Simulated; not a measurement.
**The vacancy V_O in SiO2 (P3_121) at charge +1**

One charge state (+1) of a vacancy in SiO2 (P3_121), run in a cell of 72 host atoms with 1 O taken out.

Calculated with an electronic-structure code; plane-wave PAW DFT, r2SCAN; relaxation and single points of a defect supercell at fixed charge in a uniform background.

**1. The starting structure**

The cell holds 71 atoms: 24 Si and 47 O. Its edges and angles: a = 9.842 Å, b = 9.842 Å, c = 10.833 Å, α = 90.0°, β = 90.0°, γ = 120.0°. It derives from SiO2 (space group P3_121). Nearest the centre at fractional (0.293, 0.428, 0.559): Si10 at 1.61 Å, Si29 at 1.62 Å, O15 at 2.62 Å, O33 at 2.62 Å, O9 at 2.62 Å, O34 at 2.64 Å, O4 at 2.65 Å, O14 at 2.65 Å. The cell carries charge +1.

The host's dielectric constants go in as inputs: (2.49, 2.49, 2.52) for the electrons alone, (4.64, 4.64, 4.86) with the ions, computed on the host (DFPT, PBEsol, on the r2SCAN cell), and a cell off the functional's own equilibrium shifts the ionic part.

The cell's shortest repeat is 9.8 Å.

The run is spin-polarised, with the moment locked to 1 μB.

**2. Geometry, r2SCAN**

Each atom starts 0.05 Å or so off its site in a random direction. Forces are taken at one point at (¼, ¼, ¼). The cell holds 1 electron fewer than the neutral one, with a uniform background that keeps it neutral on the whole. The electron count is odd, so at least one spin is unpaired; this run locks the moment at 1 μB.

Contents of qp1_M1.relax/input.yaml:

```yaml
crystal:
  lattice:
    - [9.84220413, 0.0, 0.0]
    - [-4.92110207, 8.52359881, 0.0]
    - [0.0, 0.0, 10.83306953]
  atoms:
    - { symbol: Si, position: [0.26551436, 0.26551436, 0.0] }
    - { symbol: Si, position: [0.0, 0.23448564, 0.33333333] }
    - { symbol: Si, position: [0.23448564, 0.0, 0.16666667] }
    - { symbol: O, position: [0.13451903, 0.2066065, 0.39229212] }
    - { symbol: O, position: [0.2933935, 0.42791253, 0.05895878] }
    - { symbol: O, position: [0.07208747, 0.36548097, 0.22562545] }
    - { symbol: O, position: [0.2066065, 0.13451903, 0.10770788] }
    - { symbol: O, position: [0.36548097, 0.07208747, 0.27437455] }
    - { symbol: O, position: [0.42791253, 0.2933935, 0.44104122] }
    - { symbol: Si, position: [0.26551436, 0.26551436, 0.5] }
    - { symbol: Si, position: [0.0, 0.23448564, 0.83333333] }
    - { symbol: Si, position: [0.23448564, 0.0, 0.66666667] }
    - { symbol: O, position: [0.13451903, 0.2066065, 0.89229212] }
    - { symbol: O, position: [0.07208747, 0.36548097, 0.72562545] }
    - { symbol: O, position: [0.2066065, 0.13451903, 0.60770788] }
    - { symbol: O, position: [0.36548097, 0.07208747, 0.77437455] }
    - { symbol: O, position: [0.42791253, 0.2933935, 0.94104122] }
    - { symbol: Si, position: [0.26551436, 0.76551436, 0.0] }
    - { symbol: Si, position: [0.0, 0.73448564, 0.33333333] }
    - { symbol: Si, position: [0.23448564, 0.5, 0.16666667] }
    - { symbol: O, position: [0.13451903, 0.7066065, 0.39229212] }
    - { symbol: O, position: [0.2933935, 0.92791253, 0.05895878] }
    - { symbol: O, position: [0.07208747, 0.86548097, 0.22562545] }
    - { symbol: O, position: [0.2066065, 0.63451903, 0.10770788] }
    - { symbol: O, position: [0.36548097, 0.57208747, 0.27437455] }
    - { symbol: O, position: [0.42791253, 0.7933935, 0.44104122] }
    - { symbol: Si, position: [0.26551436, 0.76551436, 0.5] }
    - { symbol: Si, position: [0.0, 0.73448564, 0.83333333] }
    - { symbol: Si, position: [0.23448564, 0.5, 0.66666667] }
    - { symbol: O, position: [0.13451903, 0.7066065, 0.89229212] }
    - { symbol: O, position: [0.2933935, 0.92791253, 0.55895878] }
    - { symbol: O, position: [0.07208747, 0.86548097, 0.72562545] }
    - { symbol: O, position: [0.2066065, 0.63451903, 0.60770788] }
    - { symbol: O, position: [0.36548097, 0.57208747, 0.77437455] }
    - { symbol: O, position: [0.42791253, 0.7933935, 0.94104122] }
    - { symbol: Si, position: [0.76551436, 0.26551436, 0.0] }
    - { symbol: Si, position: [0.5, 0.23448564, 0.33333333] }
    - { symbol: Si, position: [0.73448564, 0.0, 0.16666667] }
    - { symbol: O, position: [0.63451903, 0.2066065, 0.39229212] }
    - { symbol: O, position: [0.7933935, 0.42791253, 0.05895878] }
    - { symbol: O, position: [0.57208747, 0.36548097, 0.22562545] }
    - { symbol: O, position: [0.7066065, 0.13451903, 0.10770788] }
    - { symbol: O, position: [0.86548097, 0.07208747, 0.27437455] }
    - { symbol: O, position: [0.92791253, 0.2933935, 0.44104122] }
    - { symbol: Si, position: [0.76551436, 0.26551436, 0.5] }
    - { symbol: Si, position: [0.5, 0.23448564, 0.83333333] }
    - { symbol: Si, position: [0.73448564, 0.0, 0.66666667] }
    - { symbol: O, position: [0.63451903, 0.2066065, 0.89229212] }
    - { symbol: O, position: [0.7933935, 0.42791253, 0.55895878] }
    - { symbol: O, position: [0.57208747, 0.36548097, 0.72562545] }
    - { symbol: O, position: [0.7066065, 0.13451903, 0.60770788] }
    - { symbol: O, position: [0.86548097, 0.07208747, 0.77437455] }
    - { symbol: O, position: [0.92791253, 0.2933935, 0.94104122] }
    - { symbol: Si, position: [0.76551436, 0.76551436, 0.0] }
    - { symbol: Si, position: [0.5, 0.73448564, 0.33333333] }
    - { symbol: Si, position: [0.73448564, 0.5, 0.16666667] }
    - { symbol: O, position: [0.63451903, 0.7066065, 0.39229212] }
    - { symbol: O, position: [0.7933935, 0.92791253, 0.05895878] }
    - { symbol: O, position: [0.57208747, 0.86548097, 0.22562545] }
    - { symbol: O, position: [0.7066065, 0.63451903, 0.10770788] }
    - { symbol: O, position: [0.86548097, 0.57208747, 0.27437455] }
    - { symbol: O, position: [0.92791253, 0.7933935, 0.44104122] }
    - { symbol: Si, position: [0.76551436, 0.76551436, 0.5] }
    - { symbol: Si, position: [0.5, 0.73448564, 0.83333333] }
    - { symbol: Si, position: [0.73448564, 0.5, 0.66666667] }
    - { symbol: O, position: [0.63451903, 0.7066065, 0.89229212] }
    - { symbol: O, position: [0.7933935, 0.92791253, 0.55895878] }
    - { symbol: O, position: [0.57208747, 0.86548097, 0.72562545] }
    - { symbol: O, position: [0.7066065, 0.63451903, 0.60770788] }
    - { symbol: O, position: [0.86548097, 0.57208747, 0.77437455] }
    - { symbol: O, position: [0.92791253, 0.7933935, 0.94104122] }
  host:
    repeats: [2, 2, 2]
    atoms:
      - { symbol: Si, position: [0.53102872, 0.53102872, 0.0] }
      - { symbol: Si, position: [0.0, 0.46897128, 0.66666667] }
      # ... 7 more atoms of the perfect host
total_charge: 1
basis:
  ecutwfc: 500
  xc_grid: 2
hamiltonian:
  xc: r2scan
  pseudopotentials: { kind: paw, paw: { folder: soft_1 } }
kpoints:
  mp_grid: { grid: [1, 1, 1], shift: [0.25, 0.25, 0.25] }
magnetization:
  spin_polarized: true
  initial_magnetization: 1
  spin_locking: { lock_magnetization: hard }
scf:
  occupations: { method: fixed }
  max_iter: 80
output:
  forces: true
  charged_corrections:
    epsilon: [2.49, 2.49, 2.52]
    static_epsilon: [4.64, 4.64, 4.86]
    defect_position: [0.293394, 0.427913, 0.558959]
relax:
  f_tol: 0.02
  max_steps: 80
  random_displacement: { amplitude: 0.05, seed: 6548 }
checkpoint:
  write: "../qp1_M1.relax.run"
  compress: false
  write_wavefunctions: true
  write_every: 100000
```

On the command line:

```sh
$ dft run input.yaml --threads 8 --pin off --max-ram 22609MiB --backend cpu --events-out ev --progress --plain --runs-dir out
```

Numbers of over 12 decimals in the logs are rounded to 6 here.

Log:

```text
[... repeated set-up lines and file paths are left out, and long positions are rounded to six places ...]
Warning: This run holds its total moment fixed (magnetization.spin_locking.lock_magnetization: hard) and mixes its density by anderson or broyden (scf.mixing.algorithm, typed or taken by auto). [...]
Engine: dft, aarch64-unknown-linux-gnu
Pseudopotentials: kind: paw
Pseudopotential: Si, paw, valence charge 4, recommended cutoff 500 eV (meta_gga), soft_1/Si.paw
Pseudopotential: O, paw, valence charge 6, recommended cutoff 500 eV (meta_gga), soft_1/O.paw
Functional definition: r2SCAN
  parameter k0 = 0.174
  parameter k1 = 0.065
  parameter a1 = 4.9479
  exchange = r2scan_x(k0 = k0, k1 = k1, a1 = a1)
  correlation = r2scan_c
Crystal: 71 atoms, lattice volume = 908.797 Å³
Basis set: ecut = 500 eV, 23025 PW (Γ), exchange–correlation on 144×144×160 points (8 copies of the dense FFT grid, shifted against one another)
Bands: 260, of which v1, the nominal top of the filled ones, is band 189 counted from 1 (188 counted from 0)
Symmetry: 1 space group operations
k-points: 1
Non-local potential: Si, projectors of the file, l = 0: 2, l = 1: 2, l = 2: 1
Non-local potential: O, projectors of the file, l = 0: 2, l = 1: 2, l = 2: 1
PAW form: soft (Blöchl's): semilocal exchange-correlation on the pseudo side does not see the compensation charge
PAW frozen core: Si, regenerated for the run's functional (the file was generated under x = pbe(κ = 0.804, μ = 0.219515), c = pbe(β = 0.066725))
PAW frozen core: O, regenerated for the run's functional (the file was generated under x = pbe(κ = 0.804, μ = 0.219515), c = pbe(β = 0.066725))
PAW one-centre angular grid: Si, 302 points (default); XC on 160 Gauss nodes
PAW one-centre angular grid: O, 302 points (default); XC on 160 Gauss nodes
Initial density: superposition of atomic densities (chi_scale 0.1, normalization cell, long waves kept (reshape's long-wave potential 0.19 eV rms))
Starting moments: Σ|m| = 1 μB on 71 of 71 sites
Initial wavefunctions: pseudopotential atomic-orbital guess
Functional: x = r2scan, c = r2scan; τ floored in thin density (d = 2e-4 eV/Å³)
SCF iter   1: F=—  HF=-42182.953446 eV  |F-HF|=—  |Δ(HF+E_count)|=         —  Δρ=6.80e-2 (↑6.67e-2 ↓6.80e-2)  dr2=1.53e2  dr2_τ=4.17e0  dr2_m=1.32e-1  M=1.000 μB ∫|m|=1.050 μB  β_m=1.20  ethr=3.10e-3  ⟨swp⟩=5.0  Hψ=1714  notcnv=0  defer=138
preconditioner: auto → Resta (q_TF=auto, 2.356 Å⁻¹)  ε∞=2.6  [insulator: Δε(μ)=3.068 eV  Ē_g=19.124 eV  n_scr=212 (ndim 8)  ℏωp=23.9 eV  f_vac=0.004  ε∞_Penn≈2.6]
spin=Collinear: Resta preconditioning applied to the charge; magnetization (m = ρ↑ − ρ↓) channel mixes plain (no charge-response kernel on spin).
SCF iter   2: F=—  HF=-42152.263113 eV  |F-HF|=—  |Δ(HF+E_count)|=    3.07e1  Δρ=3.27e-2 (↑3.27e-2 ↓3.24e-2)  dr2=3.79e1  dr2_τ=4.37e-1  dr2_m=2.14e-3  M=1.000 μB ∫|m|=1.081 μB  β_m=1.20  ethr=3.10e-3  ⟨swp⟩=4.0  Hψ=937  notcnv=0  defer=138  κ⁻¹=1.0e0(r=1)
SCF iter   3: F=—  HF=-42149.242577 eV  |F-HF|=—  |Δ(HF+E_count)|=    3.02e0  Δρ=1.66e-2 (↑1.66e-2 ↓1.65e-2)  dr2=4.73e0  dr2_τ=9.17e-2  dr2_m=4.60e-3  M=1.000 μB ∫|m|=1.184 μB  β_m=1.20  ethr=3.10e-3  ⟨swp⟩=3.5  Hψ=1110  notcnv=0  defer=138  κ⁻¹=4.7e-2(r=2)
SCF iter   4: F=—  HF=-42149.812446 eV  |F-HF|=—  |Δ(HF+E_count)|=   5.70e-1  Δρ=1.04e-2 (↑1.02e-2 ↓1.04e-2)  dr2=1.66e0  dr2_τ=3.93e-2  dr2_m=2.45e-3  M=1.000 μB ∫|m|=1.117 μB  β_m=1.20  ethr=1.25e-3  ⟨swp⟩=2.5  Hψ=467  notcnv=0  defer=139  κ⁻¹=7.0e-3(r=3)
SCF iter   5: F=—  HF=-42150.108949 eV  |F-HF|=—  |Δ(HF+E_count)|=   2.97e-1  Δρ=1.34e-3 (↑1.34e-3 ↓1.33e-3)  dr2=4.82e-2  dr2_τ=9.99e-4  dr2_m=2.11e-3  M=1.000 μB ∫|m|=1.167 μB  β_m=1.20  ethr=4.41e-4  ⟨swp⟩=4.0  Hψ=771  notcnv=0  defer=139  κ⁻¹=4.4e-4(r=4)
SCF iter   6: F=—  HF=-42150.126357 eV  |F-HF|=—  |Δ(HF+E_count)|=   1.74e-2  Δρ=8.96e-4 (↑8.61e-4 ↓8.96e-4)  dr2=1.93e-2  dr2_τ=4.70e-4  dr2_m=6.83e-5  M=1.000 μB ∫|m|=1.094 μB  β_m=1.20  ethr=1.28e-5  ⟨swp⟩=3.5  Hψ=844  notcnv=0  defer=139  κ⁻¹=8.6e-5(r=5)
SCF iter   7: F=—  HF=-42150.137133 eV  |F-HF|=—  |Δ(HF+E_count)|=   1.08e-2  Δρ=3.68e-4 (↑3.61e-4 ↓3.68e-4)  dr2=2.73e-3  dr2_τ=8.24e-5  dr2_m=1.20e-4  M=1.000 μB ∫|m|=1.093 μB  β_m=1.20  ethr=5.12e-6  ⟨swp⟩=3.0  Hψ=723  notcnv=0  defer=139  κ⁻¹=1.8e-5(r=6)
SCF iter   8: F=—  HF=-42150.140252 eV  |F-HF|=—  |Δ(HF+E_count)|=   3.12e-3  Δρ=1.49e-4 (↑1.49e-4 ↓1.38e-4)  dr2=4.82e-4  dr2_τ=1.04e-5  dr2_m=9.85e-6  M=1.000 μB ∫|m|=1.087 μB  β_m=1.20  ethr=7.24e-7  ⟨swp⟩=2.0  Hψ=786  notcnv=0  defer=139  κ⁻¹=6.9e-6(r=7)
SCF iter   9: F=—  HF=-42150.140615 eV  |F-HF|=—  |Δ(HF+E_count)|=   3.63e-4  Δρ=7.52e-5 (↑7.48e-5 ↓7.52e-5)  dr2=1.43e-4  dr2_τ=2.68e-6  dr2_m=1.71e-6  M=1.000 μB ∫|m|=1.089 μB  β_m=1.20  ethr=1.28e-7  ⟨swp⟩=2.5  Hψ=764  notcnv=0  defer=139  κ⁻¹=8.3e-7(r=8)
SCF iter  10: F=—  HF=-42150.140742 eV  |F-HF|=—  |Δ(HF+E_count)|=   1.27e-4  Δρ=2.47e-5 (↑2.41e-5 ↓2.47e-5)  dr2=1.39e-5  dr2_τ=3.43e-7  dr2_m=2.20e-7  M=1.000 μB ∫|m|=1.087 μB  β_m=1.20  ethr=3.80e-8  ⟨swp⟩=2.0  Hψ=623  notcnv=0  defer=139  κ⁻¹=4.7e-7(r=8)
SCF iter  11: F=—  HF=-42150.140755 eV  |F-HF|=—  |Δ(HF+E_count)|=   1.25e-5  Δρ=1.27e-5 (↑1.27e-5 ↓1.27e-5)  dr2=3.20e-6  dr2_τ=1.08e-7  dr2_m=4.27e-8  M=1.000 μB ∫|m|=1.087 μB  β_m=1.20  ethr=2.65e-9  ⟨swp⟩=4.0  Hψ=1561  notcnv=0  κ⁻¹=9.6e-7(r=8)
SCF iter  12: F=-42150.140759 eV  HF=-42150.140758 eV  |F-HF|=8.60e-7  |Δ(HF+E_count)|=   3.33e-6  Δρ=6.23e-6 (↑6.23e-6 ↓6.20e-6)  dr2=8.17e-7  dr2_τ=2.36e-8  dr2_m=8.23e-9  M=1.000 μB ∫|m|=1.087 μB  ethr=8.48e-10  ⟨swp⟩=3.0  Hψ=1078  notcnv=0
SCF 1 converged in 12 iterations: F = -42150.140759 eV  dr2 = 8.17e-7
  greatest PAW one-centre occupation: 0.874 electrons in one spin orbital (limit 2), on the O atom at site 33 (counted from 0), in its partial waves of l = 0
relax step   1: F+E_penalty+E_count = -42150.14075870 eV  Δ(F+E_penalty+E_count) = +0.000e0 eV  max|allowed force component| = 4.833e0 eV/Å  Δτ_max = 0.0000 Å  (12 SCF iters, dr2 threshold 1.00e-5 eV, accepted)
[... the SCF cycles and remarks between the steps are left out from here to the last step ...]
relax step   2: F+E_penalty+E_count = -42152.21343736 eV  Δ(F+E_penalty+E_count) = -2.073e0 eV  max|allowed force component| = 3.111e0 eV/Å  Δτ_max = 0.0599 Å  (7 SCF iters, dr2 threshold 1.00e-4 eV, accepted)
relax step   3: F+E_penalty+E_count = -42153.78903120 eV  Δ(F+E_penalty+E_count) = -1.576e0 eV  max|allowed force component| = 7.854e-1 eV/Å  Δτ_max = 0.2000 Å  (8 SCF iters, dr2 threshold 1.00e-4 eV, accepted)
[...]
SCF iter   4: F=—  HF=-42153.872935 eV  |F-HF|=—  |Δ(HF+E_count)|=   2.42e-4  Δρ=1.29e-4 (↑1.29e-4 ↓1.28e-4)  dr2=2.39e-4  dr2_τ=5.55e-6  dr2_m=4.40e-7  M=1.000 μB ∫|m|=1.070 μB  β_m=1.20  ethr=4.94e-7  ⟨swp⟩=2.0  Hψ=773  notcnv=0  defer=139  κ⁻¹=8.6e-4(r=3)
SCF iter   5: F=—  HF=-42153.873001 eV  |F-HF|=—  |Δ(HF+E_count)|=   6.56e-5  Δρ=6.14e-5 (↑6.07e-5 ↓6.14e-5)  dr2=5.78e-5  dr2_τ=1.49e-6  dr2_m=2.78e-7  M=1.000 μB ∫|m|=1.070 μB  β_m=1.20  ethr=6.33e-8  ⟨swp⟩=2.0  Hψ=628  notcnv=0  defer=137  κ⁻¹=4.2e-4(r=4)
SCF iter   6: F=—  HF=-42153.873760 eV  |F-HF|=—  |Δ(HF+E_count)|=   7.60e-4  Δρ=1.45e-5 (↑1.32e-5 ↓1.45e-5)  dr2=4.24e-6  dr2_τ=1.00e-7  dr2_m=9.97e-8  M=1.000 μB ∫|m|=1.070 μB  β_m=1.20  ethr=1.53e-8  ⟨swp⟩=2.0  Hψ=695  notcnv=0  defer=129  κ⁻¹=4.7e-5(r=5)
SCF iter   7: F=—  HF=-42153.873764 eV  |F-HF|=—  |Δ(HF+E_count)|=   3.15e-6  Δρ=7.12e-6 (↑7.11e-6 ↓7.12e-6)  dr2=1.06e-6  dr2_τ=3.39e-8  dr2_m=1.67e-8  M=1.000 μB ∫|m|=1.070 μB  β_m=1.20  ethr=1.12e-9  ⟨swp⟩=2.0  Hψ=708  notcnv=0  defer=129  κ⁻¹=1.0e-5(r=6)
SCF iter   8: F=—  HF=-42153.873765 eV  |F-HF|=—  |Δ(HF+E_count)|=   1.37e-6  Δρ=4.72e-6 (↑4.59e-6 ↓4.72e-6)  dr2=3.99e-7  dr2_τ=1.11e-8  dr2_m=8.23e-10  M=1.000 μB ∫|m|=1.070 μB  β_m=1.20  ethr=2.82e-10  ⟨swp⟩=2.0  Hψ=764  notcnv=0  defer=129  κ⁻¹=1.3e-6(r=7)
SCF iter   9: F=—  HF=-42153.873766 eV  |F-HF|=—  |Δ(HF+E_count)|=   5.36e-7  Δρ=1.25e-6 (↑1.25e-6 ↓1.14e-6)  dr2=4.04e-8  dr2_τ=6.60e-10  dr2_m=7.19e-10  M=1.000 μB ∫|m|=1.070 μB  β_m=1.20  ethr=2.65e-11  ⟨swp⟩=3.0  Hψ=1676  notcnv=0  κ⁻¹=3.2e-7(r=8)
SCF iter  10: F=-42153.873766 eV  HF=-42153.873766 eV  |F-HF|=6.64e-9  |Δ(HF+E_count)|=   4.17e-8  Δρ=5.28e-7 (↑5.28e-7 ↓5.28e-7)  dr2=6.15e-9  dr2_τ=1.61e-10  dr2_m=5.71e-11  M=1.000 μB ∫|m|=1.070 μB  ethr=1.07e-11  ⟨swp⟩=4.0  Hψ=1217  notcnv=0
SCF 8 converged in 10 iterations: F = -42153.873766 eV  dr2 = 6.15e-9
relax step   8: F+E_penalty+E_count = -42153.87376560 eV  Δ(F+E_penalty+E_count) = -2.439e-3 eV  max|allowed force component| = 8.296e-3 eV/Å  Δτ_max = 0.0317 Å  (10 SCF iters, accepted)
NSCF: frozen V_eff on 1 k-points
the band table was solved once a step of the walk had ended and its energy, with any forces and stress, was formed, with the checks that follow a solve (2828 applications of the Hamiltonian). They found nothing against the state; [...]
iter 1 solved again at ethr=1.63e-12 eV; its pass at ethr=3.10e-3 eV (dr2=6.13e-9 eV) is discarded
SCF iter   1: F=—  HF=-42153.873766 eV  |F-HF|=—  |Δ(HF+E_count)|=         —  Δρ=5.28e-7 (↑5.26e-7 ↓5.28e-7)  dr2=6.14e-9  dr2_τ=1.61e-10  dr2_m=5.74e-11  M=1.000 μB ∫|m|=1.070 μB  β_m=1.20  ethr=1.63e-12  ⟨swp⟩=2.0  Hψ=1793  notcnv=0
SCF iter   2: F=-42153.873766 eV  HF=-42153.873766 eV  |F-HF|=4.32e-9  |Δ(HF+E_count)|=   3.10e-9  Δρ=3.83e-7 (↑3.76e-7 ↓3.83e-7)  dr2=3.48e-9  dr2_τ=8.32e-11  dr2_m=4.55e-12  M=1.000 μB ∫|m|=1.070 μB  ethr=1.63e-12  ⟨swp⟩=2.0  Hψ=905  notcnv=0
SCF 9 converged in 2 iterations: F = -42153.873766 eV  dr2 = 3.48e-9
NSCF: frozen V_eff on 1 k-points
the band table was solved once a step of the walk had ended and its energy, with any forces and stress, was formed, with the checks that follow a solve (1839 applications of the Hamiltonian). They found nothing against the state; [...]
SCF converged after 2 iterations
Stability not checked: this state was not tested for a lower state beside it, because the mixer in use, unlike msr1, does not test its closes by its own steps (another_mixer; see scf.mixing.algorithm and scf.lower_state_search)
Magnetization: 1.0000 μB (189.0000 up, 188.0000 down)
Absolute magnetization: 1.0738 μB (∫|ρ↑−ρ↓|, with the PAW one-centre terms)
Spin contamination: 0.0029 ħ² per cell (⟨S²⟩ above its minimum at these occupations)
Per-site moments (μB) at R_I (Å): [(-4.912364689025488e-6, 0.664214), (0.00014504, 0.661001), (9.801564007383469e-6, 0.664636), [... 68 left out ...]
Free energy (F): -42153.873766 eV
Harris-Foulkes:  -42153.873766 eV  (|F-HF|=4.32e-9)
Internal energy: -42153.873766 eV  (E = F + TS)
E sigma→0 (E₀):  -42153.873766 eV
Fermi energy:    2.590750 (↑ 2.590750, ↓ 1.947206) eV
--- Per-component energies (eV) ---
  E_band       = -1939.435966
  E_kinetic    = 9209.119736
  E_local      = -23323.593435  (includes V_loc(G=0)·N_el)
  E_nonlocal   = 2936.197137
  E_hartree    = 8591.607038
  E_xc         = -4638.368470
  E_vxc        = -6103.860537  (∫ρ·V_xc dr)
  E_paw        = -20237.264070  (= ΣΔE_a)
  E_vpaw       = -2222.434681  (= ΣTr[D̂ρ^β])
  E_aug_tail   = 0.013335  (compensation charges beyond the density's cutoff)
  E_vtau       = 381.908562  (kinetic-family band-sum trace: ∫τ·v_τ [+ j·A + Jᵃ·Aᵃ] dr)
  E_ewald      = -14688.249408
  E_core_change = -3.335627  (= ΣΔE_core)
  E_smearing   = -0.000000  (= −TS)
  E_closure    = 0.000000  (closes the sum)
  E_deformation_potential = 11.741811  (in the stress; not in F)
  Σ components = -42153.873766   (vs F -42153.873766, Δ=0.00e0)
--- Forces (eV/Å), atoms counted from 1 ---
  atom   1  Si    -0.00072226    -0.00299039    -0.00684219
  atom   2  Si    -0.00097823    -0.00263802    -0.00232120
  [... 1 atom left out ...]
  atom   4  O      0.00207617    -0.00104949     0.00636406
  [... 4 atoms left out ...]
  atom   9  O      0.00150975     0.00253558    -0.00529023
  atom  10  Si    -0.00406231    -0.00097145     0.00233764
  [... 3 atoms left out ...]
  atom  14  O     -0.00701011     0.00269776     0.00302379
  atom  15  O      0.00199657    -0.00217332     0.00022756
  [... 9 atoms left out ...]
  atom  25  O     -0.00190531     0.00128088     0.00475842
  atom  26  O      0.00213551     0.00155933     0.00000817
  [... 2 atoms left out ...]
  atom  29  Si     0.00831324    -0.00458073    -0.00665223
  [... 3 atoms left out ...]
  atom  33  O      0.00492394     0.00001258    -0.00018472
  atom  34  O     -0.00503880     0.00008620    -0.00149421
  [... 37 atoms left out ...]
  max |Σ_I F_I| component: 9.74e-4 eV/Å
--- Charged-cell corrections in eV (Makov–Payne, q = +1.000 e, ε = [4.640, 4.640, 4.860]) ---
  F (periodic)     = -42153.873766  (uncorrected; the corrections below are reported, never added to it)
  E_corr1          = +0.447975  (monopole, q²α_M/2ε̄L, of the cell on which ε is isotropic)
  F Makov-Payne    = -42153.425791  (F + E_corr1; no measured alignment; for a localised charge, not one spread in a band: unchecked)
  no potential alignment in this run, which stands beside a crystal: run the host's input off dft write-host-input, and read the two finished runs by dft place-levels (neither reads a slab, a wire or a sheet, whose cell leaves a vacuum)
--- Band table (eV) ---
  k-point 0 ↑: bands = ["-18.4018", "-18.2950", "-18.1181", "-18.0828", [... 252 left out ...] "14.7652", "14.7838", "14.8386", "14.8858"]
  k-point 0 ↓: bands = ["-18.3462", "-18.2347", "-18.0997", "-18.0654", [... 252 left out ...] "14.7827", "14.8073", "14.8608", "14.9108"]
--- Relaxed structure (8 steps of the walk, 7 accepted, 0 SCFs on fresh bases) ---
  F+E_penalty+E_count = -42153.87376560 eV   max|allowed force component| = 8.296e-3 eV/Å
  atoms:
    - { symbol: Si, position: [0.264002, 0.263614, 0.001858] }
    - { symbol: Si, position: [-0.006075, 0.241259, 0.334068] }
    [... 1 atom left out ...]
    - { symbol: O, position: [0.129406, 0.222277, 0.405428] }
    [... 4 atoms left out ...]
    - { symbol: O, position: [0.426397, 0.306566, 0.440531] }
    - { symbol: Si, position: [0.261896, 0.256950, 0.503371] }
    [... 3 atoms left out ...]
    - { symbol: O, position: [0.073213, 0.351474, 0.718732] }
    - { symbol: O, position: [0.210165, 0.128528, 0.608847] }
    [... 9 atoms left out ...]
    - { symbol: O, position: [0.367468, 0.573755, 0.274804] }
    - { symbol: O, position: [0.435018, 0.803672, 0.433398] }
    [... 2 atoms left out ...]
    - { symbol: Si, position: [0.235093, 0.490781, 0.669966] }
    [... 3 atoms left out ...]
    - { symbol: O, position: [0.216387, 0.610237, 0.584501] }
    - { symbol: O, position: [0.371639, 0.564939, 0.769763] }
    [... 37 atoms left out ...]
```

Elapsed: 3.2 min, on 8 threads of Arm Neoverse V2, shared host; peak memory 3.6 GiB.

(Part 1 of 2 ends here.)

[Logs are printed without paths, hosts, clocks, repeated set-up lines and the standing remarks that a program may print on its own settings, such as how far it seeks lower states.]

[Hosts, paths, dates, database ids (printed as entryN), source tags and the programs' standing remarks are cut or masked in the printed files.]

[A defect's name tells the site on which it was built; relaxed atoms can leave that site.]

[For some hosts the program warned that the k-mesh of the response run may be too coarse for force constants and the static dielectric constant; such warnings are not shown here.]
